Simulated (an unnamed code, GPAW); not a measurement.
# TiS (model structure): what the settings do to the optical spectrum

Aim: to see which settings the spectrum of TiS (model structure) depends on. The structure is a model built here, which may or may not match a known phase. The cell is first relaxed with the unnamed code.

Main program and level: GPAW 26.7.0; DFT, PBE, plane-wave PAW (GPAW data sets), scalar-relativistic, RPA, optical limit.

### 1. Starting point

The cell holds 4 atoms: 2 Ti and 2 S. Cell: a = 4.670 Å, b = 4.296 Å, c = 30.104 Å, α = 90.0°, β = 90.0°, γ = 90.0°. All Sn replaced by Ti in a single layer of SnS. Vacuum lies along c. The height across the vacuum is the one that the program set for its solve, not the one typed.

### 2. Relaxation

The structure was built or cut out here, so it is relaxed before any spectrum is computed.

This step: DFT, PBE, plane-wave PAW, default files, scalar-relativistic, relaxation (unnamed code).

Input file input.yaml:

```yaml
crystal:
  lattice:
    - [4.66970738, 0.0, 0.0]
    - [0.0, 4.2958291, 0.0]
    - [0.0, 0.0, 18.92544]
  atoms:
    - { symbol: Ti, position: [0.0, 0.0, 0.58327526] }
    - { symbol: Ti, position: [0.5, 0.5, 0.41672474] }
    - { symbol: S, position: [0.0991, 0.0, 0.43572629] }
    - { symbol: S, position: [0.5991, 0.5, 0.56427371] }
  periodic: [true, true, false]
kpoints:
  mp_grid: { grid: [5, 5, 1] }
scf:
  occupations: { method: fermi_dirac, width: 0.05 }
hamiltonian:
  xc: pbe
output:
  forces: true
  stress: true
relax:
  f_tol: 0.02
  max_steps: 50
  cell: {}
```

Command:

```sh
$ dft run input.yaml --threads 1 --pin off --max-ram 4096MiB --backend cpu --events-out ev --progress --plain --runs-dir out
```

Numbers of over 12 decimals in the logs are rounded to 6 here.

Output:

```text
[...]
F+E_penalty+E_count = -6808.76749173 eV   max|allowed force component| = 1.229e-3 eV/Å   (the final SCF, on the basis selected at the relaxed cell)
  cell:  # Å, volume = 329.5177 Å³
    - [3.308488, 0.0, 0.0]
    - [0.0, 3.308444, 0.0]
    - [0.0, 0.0, 30.104084]
  atoms:
    - { symbol: Ti, position: [0.049548, 0, 0.342385] }
    - { symbol: Ti, position: [0.549548, 0.500000, 0.286282] }
    - { symbol: S, position: [0.049552, 0, 0.259404] }
    - { symbol: S, position: [0.549552, 0.500000, 0.369263] }
[key lines of the parts left out:]
SCF converged after 7 iterations
Free energy (F): -6808.767492 eV
Fermi energy:    -3.954879 eV
P = ½ c Tr σ = 0.0057 N/m
```

Run time: 2.6 min. Hardware: 1 thread of Intel Xeon Platinum 8488C (Sapphire Rapids), shared host; peak memory 0.73 GiB.

With the open boundary the program solves in a cell lengthened to 30.1 Å along the normal; volumes below are of that cell.

The steps of the relaxation:

```
step  energy less that of the first step (eV)  largest force component (eV/Å)  volume (Å³)
   1                                   0.0000                          2.5802       603.90
   2                                  -1.5024                          2.3797       586.01
   3                                  -2.8578                          1.7560       568.75
   4                                  -3.9323                          1.0477       547.88
   5                                  -4.6885                          0.7578       525.92
   6                                  -5.1553                          0.2995       503.56
   7                                  -5.4530                          0.1572       471.36
   8                                  -5.5678                          0.2740       437.63
   9                                  -5.7347                          0.4952       412.13
  10                                  -6.4326                          1.3795       383.78
  11                                  -7.4908                          1.0188       357.51
  12                                  -8.0732                          0.5800       339.56
  13                                  -8.2128                          0.1571       331.72
  14                                  -8.2185                          0.0596       330.59
  15                                  -8.2188                          0.0815       328.61
  16                                  -8.2195                          0.0243       329.80
  17                                  -8.2195                          0.0009       329.52
 18*                                  -8.2162                          0.0012       329.52
```

Relaxation steps marked * repeat the geometry before them on a plane-wave basis chosen anew for their cell, so energy and pressure can jump there.

The run keeps the 4 symmetry operations that it works with, so distortions that break them were not tested.

```
cell as run  before  after   change
      a (Å)   4.670  3.308  -29.1 %
      b (Å)   4.296  3.308  -23.0 %
```

The atoms that moved most (Å, along periodic axes as changes of fractional coordinates times the final cell, across vacuum about the mean position):

```
atom      dx     dy      dz  length
 Ti1   0.164  0.000  -0.732   0.750
 Ti2   0.164  0.000   0.732   0.750
  S4  -0.164  0.000   0.437   0.467
  S3  -0.164  0.000  -0.437   0.467
```

Final coordinates:

```cif
data_structure
_symmetry_space_group_name_H-M 'P 1'
_symmetry_Int_Tables_number 1
_cell_length_a 3.3085
_cell_length_b 3.3084
_cell_length_c 30.1041
_cell_angle_alpha 90.000
_cell_angle_beta 90.000
_cell_angle_gamma 90.000
_cell_volume 329.52
loop_
_atom_site_label
_atom_site_type_symbol
_atom_site_fract_x
_atom_site_fract_y
_atom_site_fract_z
_atom_site_occupancy
Ti1 Ti 0.04955 0.00000 0.34238 1
Ti2 Ti 0.54955 0.50000 0.28628 1
S3 S 0.04955 0.00000 0.25940 1
S4 S 0.54955 0.50000 0.36926 1
```

The relaxation ends with a largest force component of 0.0012 eV/Å.

### 3. Ground state

First the ground state: is it a metal or has it a gap?

This step: DFT, PBE, plane-wave PAW (GPAW data sets), scalar-relativistic, ground state (GPAW 26.7.0).

The cell differs from the one that the last finished run ended in (c 30.104 → 18.925 Å).

Input file gs.py:

```python
from ase import Atoms
from ase.dft.bandgap import bandgap
from gpaw import GPAW, PW, FermiDirac

atoms = Atoms(['Ti', 'Ti', 'S', 'S'],
              cell=[[3.308465742122, 0.000000000000, 0.000000000000],
                    [0.000000000000, 3.308465742122, 0.000000000000],
                    [0.000000000000, 0.000000000000, 18.925440000000]],
              scaled_positions=[[0.049548481100, 0.000000000000, 0.544620009600],
                                [0.549548481100, 0.500000000000, 0.455379990400],
                                [0.049548481100, 0.000000000000, 0.412625172300],
                                [0.549548481100, 0.500000000000, 0.587374827700]],
              pbc=[True, True, False])
atoms.calc = GPAW(mode=PW(450), xc='PBE', kpts={'size': (7, 7, 1), 'gamma': True},
                  occupations=FermiDirac(0.05), maxiter=150, txt='gs.txt')
print('energy (eV)', atoms.get_potential_energy())
print('Fermi level (eV)', atoms.calc.get_fermi_level())
print('valence electrons', atoms.calc.get_number_of_electrons())
print('gap (eV)', bandgap(atoms.calc, output=None)[0])
print('direct gap (eV)', bandgap(atoms.calc, direct=True, output=None)[0])
atoms.calc.write('gs.gpw')
```

Command:

```sh
$ OMP_NUM_THREADS=1 python gs.py
```

Output:

```text
__  _  _
 | _ |_)|_||  |
 |__||  | ||/\| - 26.7.0

Versions:
  Python: 3.12.14
  ASE:    3.29.0
  Numpy:  2.5.5
  Scipy:  1.18.1
  Libxc:  7.0.0

Input parameters:
  mode=PW(ecut=450.000000),
  kpts=MonkhorstPack(size=(7, 7, 1), gamma=True),
  maxiter=150,
  occupations=Occupations(name='fermi-dirac', width=0.05, fixmagmom=False),
  xc=XC(name='PBE')

Diagonalizing LCAO Hamiltonian
Converting LCAO to pw mode
[...]
|          0 |       -57.175 |     2.000 |
|        ... |               |           |
|         11 |        -4.962 |     2.000 |
|         12 |        -2.809 |     2.000 |
[...]
|         24 |         3.386 |     0.000 |
|         25 |         3.386 |     0.000 |

No gap
No difference between direct/indirect transitions
vacuum-level: 4.168  # V

--- standard output ---
energy (eV) -26.699737
Fermi level (eV) 0.276036
valence electrons 36.0
gap (eV) 0.0
direct gap (eV) 0.0
[key lines of the parts left out:]
Converged in 15 steps
Free energy:     -26.710048
dipole moment: (-16.435201, -21.091989, 0.000005)  # |e|*Ang
```

Read-outs, printed or worked out from the files:

| Quantity | Value |
| --- | --- |
| energy | -26.70 eV |
| Fermi energy | 0.2760 eV |
| electrons | 36 |

There are states at the Fermi level within the smearing, so the occupations stay smeared and the carriers get a Drude term.

### 4. Bands for the response

The response needs many more empty bands than the density does.

This step: DFT, PBE, plane-wave PAW (GPAW data sets), scalar-relativistic, bands at fixed density (GPAW 26.7.0).

Input file nscf.py:

```python
from ase.dft.bandgap import bandgap
from gpaw import GPAW, FermiDirac

calc = GPAW('gs.gpw').fixed_density(kpts={'size': (20, 20, 1), 'gamma': True}, nbands=64, convergence={'bands': 58},
                                    occupations=FermiDirac(0.05), txt='nscf.txt')
print('gap (eV)', bandgap(calc, output=None)[0])
print('direct gap (eV)', bandgap(calc, direct=True, output=None)[0])
print('top band over the Fermi level (eV)', min(calc.get_eigenvalues(kpt=k)[57] for k in range(len(calc.get_ibz_k_points()))) - calc.get_fermi_level())
calc.write('full.gpw', mode='all')
```

Command:

```sh
$ OMP_NUM_THREADS=1 python nscf.py
```

Output:

```text
Diagonalizing LCAO Hamiltonian
Converting LCAO to pw mode
convergence criteria:
- Maximum integral of absolute [eigenst]ate change: 4e-08 eV^2 / valence electron
maximum number of iterations: 150

SCF iterations
|iter     |      energy | eigst |  dens |
|iter:   1||             | +3.20 |       |
|iter:   2||             | +1.96 |       |
|iter:   3||             | +0.96 |       |
[...]
|iter:  12||             | -6.54 |       |
|iter:  13||             | -7.12 |       |
|iter:  14||             | -7.53c|       |
SCF steps: 14
  __  _  _
 | _ |_)|_||  |
 |__||  | ||/\| - 26.7.0

Versions:
  Python: 3.12.14
  ASE:    3.29.0
  Numpy:  2.5.5
  Scipy:  1.18.1
  Libxc:  7.0.0

Input parameters:
  mode=PW(ecut=450.000000),
  convergence={'bands': 58},
  gpts=array([18, 18, 96]),
  kpts=MonkhorstPack(size=(20, 20, 1), gamma=True),
  maxiter=150,
  nbands=64,
  occupations=Occupations(name='fermi-dirac', width=0.05, fixmagmom=False),
  parallel={},
  xc=XC(name='PBE')

--- standard output ---
gap (eV) 0.0
direct gap (eV) 0.0
top band over the Fermi level (eV) 15.221687
```

### 5. Dielectric function, RPA

Local fields let the induced charge screen the field inside the cell, which as a rule lowers ε, most along directions where the density is uneven.

This step: DFT, PBE, plane-wave PAW (GPAW data sets), scalar-relativistic, RPA, optical limit (GPAW 26.7.0).

Input file df.py:

```python
from gpaw.response.df import DielectricFunction

df = DielectricFunction('full.gpw', frequencies={'type': 'nonlinear', 'domega0': 0.03, 'omega2': 8},
                        ecut=50,
                        eta=0.15,
                        nbands=58,
                        truncation='2D',
                        rate=0.03,
                        txt='df.txt')
for direction in ['x', 'y', 'z']:
    df.get_polarizability(xc='RPA', direction=direction, filename=f'df_{direction}.csv')
```

Command:

```sh
$ OMP_NUM_THREADS=1 python df.py
```

Output:

```text
Using integrator: PointIntegrator
NonLinearFrequencyDescriptor(from 0.000 to 76.487 eV, 515 points)
Nonperiodic BCs:  [False False  True]
Using integrator: PointIntegrator
NonLinearFrequencyDescriptor(from 0.000 to 76.487 eV, 515 points)
Nonperiodic BCs:  [False False  True]
Using integrator: PointIntegrator

Calculating chi0 body with:
    Ground state adapter containing:
    Number of spins: 1
    Number of kpoints: 400
    Number of irreducible kpoints: 121
    Number of completely occupied states: 16
    Number of partially occupied states: 21

[...]
Integral kind: spectral function wings

Calculating drude chi0 with:
    Number of frequency points:515
    Plasma frequency decay rate: 0.03 eV

    Ground state adapter containing:
    Number of spins: 1
    Number of kpoints: 400
    Number of irreducible kpoints: 121
    Number of completely occupied states: 16
    Number of partially occupied states: 21

Symmetries of q_c:
    Direct symmetries (Uq -> q): 2
    Indirect symmetries (TUq -> q): 2
In total 4 allowed symmetries.

121 groups of equivalent kpoints. 69.75% reduction.

Integral kind: intraband
Plasma frequency:
[[2.92-0.j 0.  +0.j 0.  -0.j]
 [0.  +0.j 2.92-0.j 0.  +0.j]
 [0.  -0.j 0.  +0.j 0.  +0.j]]
```

Numbers from this step:

| Quantity | Value |
| --- | --- |
| strongest absorbance peak | 5.620 eV |
| peak absorbance | 14.44 % |

The absorbance of the free sheet, E ∥ x or y has structure finer than the step of the table below, so its rows give means over 0.5 eV, whole bins alone (the curve runs from 0.305 to 15.1 eV). Peaks (eV: height): 1.49: 8.67, 5.61: 14.4, 6.99: 11.4, 8.45: 10.2.

Absorbance of the free sheet, E ∥ x or y against photon energy; means over each step:

```
photon energy (eV)  absorbance of the free sheet, E ∥ x or y (%)
               1.0                                          3.71
               1.5                                          7.90
               2.0                                          5.52
               2.5                                          3.58
               3.0                                          4.30
               3.5                                          5.87
               4.0                                          6.14
               4.5                                          7.79
               5.0                                          9.73
               5.5                                          13.2
               6.0                                          12.7
               6.5                                          10.2
               7.0                                          10.8
               7.5                                          8.40
               8.0                                          8.56
               8.5                                          9.77
               9.0                                          8.63
               9.5                                          8.27
              10.0                                          8.88
              10.5                                          9.15
              11.0                                          9.11
              11.5                                          8.22
              12.0                                          7.37
              12.5                                          7.22
              13.0                                          6.69
              13.5                                          6.19
              14.0                                          5.92
              14.5                                          5.46
```

### 6. Fewer bands

The geometry of step 5 again, with the band count changed.

How many empty bands does the window need?

Changes to df.py since step 5:

```diff
@@ -5,3 +5,3 @@
                         eta=0.15,
-                        nbands=58,
+                        nbands=31,
                         truncation='2D',
@@ -9,3 +9,3 @@
                         txt='df.txt')
-for direction in ['x', 'y', 'z']:
+for direction in ['x']:
     df.get_polarizability(xc='RPA', direction=direction, filename=f'df_{direction}.csv')
```

Command:

```sh
$ OMP_NUM_THREADS=1 python df.py
```

Output:

```text
Using integrator: PointIntegrator
NonLinearFrequencyDescriptor(from 0.000 to 65.392 eV, 498 points)
Nonperiodic BCs:  [False False  True]
Using integrator: PointIntegrator
NonLinearFrequencyDescriptor(from 0.000 to 65.392 eV, 498 points)
Nonperiodic BCs:  [False False  True]
Using integrator: PointIntegrator

Calculating chi0 body with:
    Ground state adapter containing:
    Number of spins: 1
    Number of kpoints: 400
    Number of irreducible kpoints: 121
    Number of completely occupied states: 16
    Number of partially occupied states: 21

[...]
Integral kind: spectral function wings

Calculating drude chi0 with:
    Number of frequency points:498
    Plasma frequency decay rate: 0.03 eV

    Ground state adapter containing:
    Number of spins: 1
    Number of kpoints: 400
    Number of irreducible kpoints: 121
    Number of completely occupied states: 16
    Number of partially occupied states: 21

Symmetries of q_c:
    Direct symmetries (Uq -> q): 2
    Indirect symmetries (TUq -> q): 2
In total 4 allowed symmetries.

121 groups of equivalent kpoints. 69.75% reduction.

Integral kind: intraband
Plasma frequency:
[[2.92-0.j 0.  +0.j 0.  -0.j]
 [0.  +0.j 2.92-0.j 0.  +0.j]
 [0.  -0.j 0.  +0.j 0.  +0.j]]
```

The runs together. The absorbance of the free sheet by photon energy; read off at these points:

```
photon energy (eV)  base run (%)  fewer bands (%)
              0.50          3.44             3.44
              1.00          3.50             3.50
              1.50          8.63             8.66
              2.00          5.31             5.34
              2.50          3.45             3.47
              3.00          4.26             4.27
              3.50          5.99             6.03
              4.00          6.08             6.13
              4.50          7.90             7.96
              5.00          9.54             9.71
              5.50          13.7             14.0
              5.61          14.4             14.8
              6.00          13.0                -
              6.50          9.84                -
              7.00          11.3                -
              7.50          8.30                -
              8.00          8.57                -
              8.50          10.2                -
              9.00          8.71                -
              9.50          8.26                -
             10.00          9.03                -
             10.50          9.02                -
             10.81          9.64                -
             11.00          9.11                -
             11.50          8.46                -
             12.00          7.39                -
             12.50          7.26                -
             13.00          6.84                -
             13.50          6.23                -
             14.00          5.95                -
             14.50          5.45                -
             15.00          5.05                -
```

The most distinct maxima of the absorbance of the free sheet (base run) lie at 1.49, 5.61, 6.99 and 8.45 eV, the highest at 5.61 eV.

(Part 1 of 2 ends here.)

[Machine, clock and banner lines and Python warnings are left out of the logs.]

[Logs are printed without paths, hosts, clocks, repeated set-up lines and the standing remarks that a program may print on its own settings, such as how far it seeks lower states.]

[Hosts, paths, dates, database ids (printed as entryN), source tags and the programs' standing remarks are cut or masked in the printed files.]
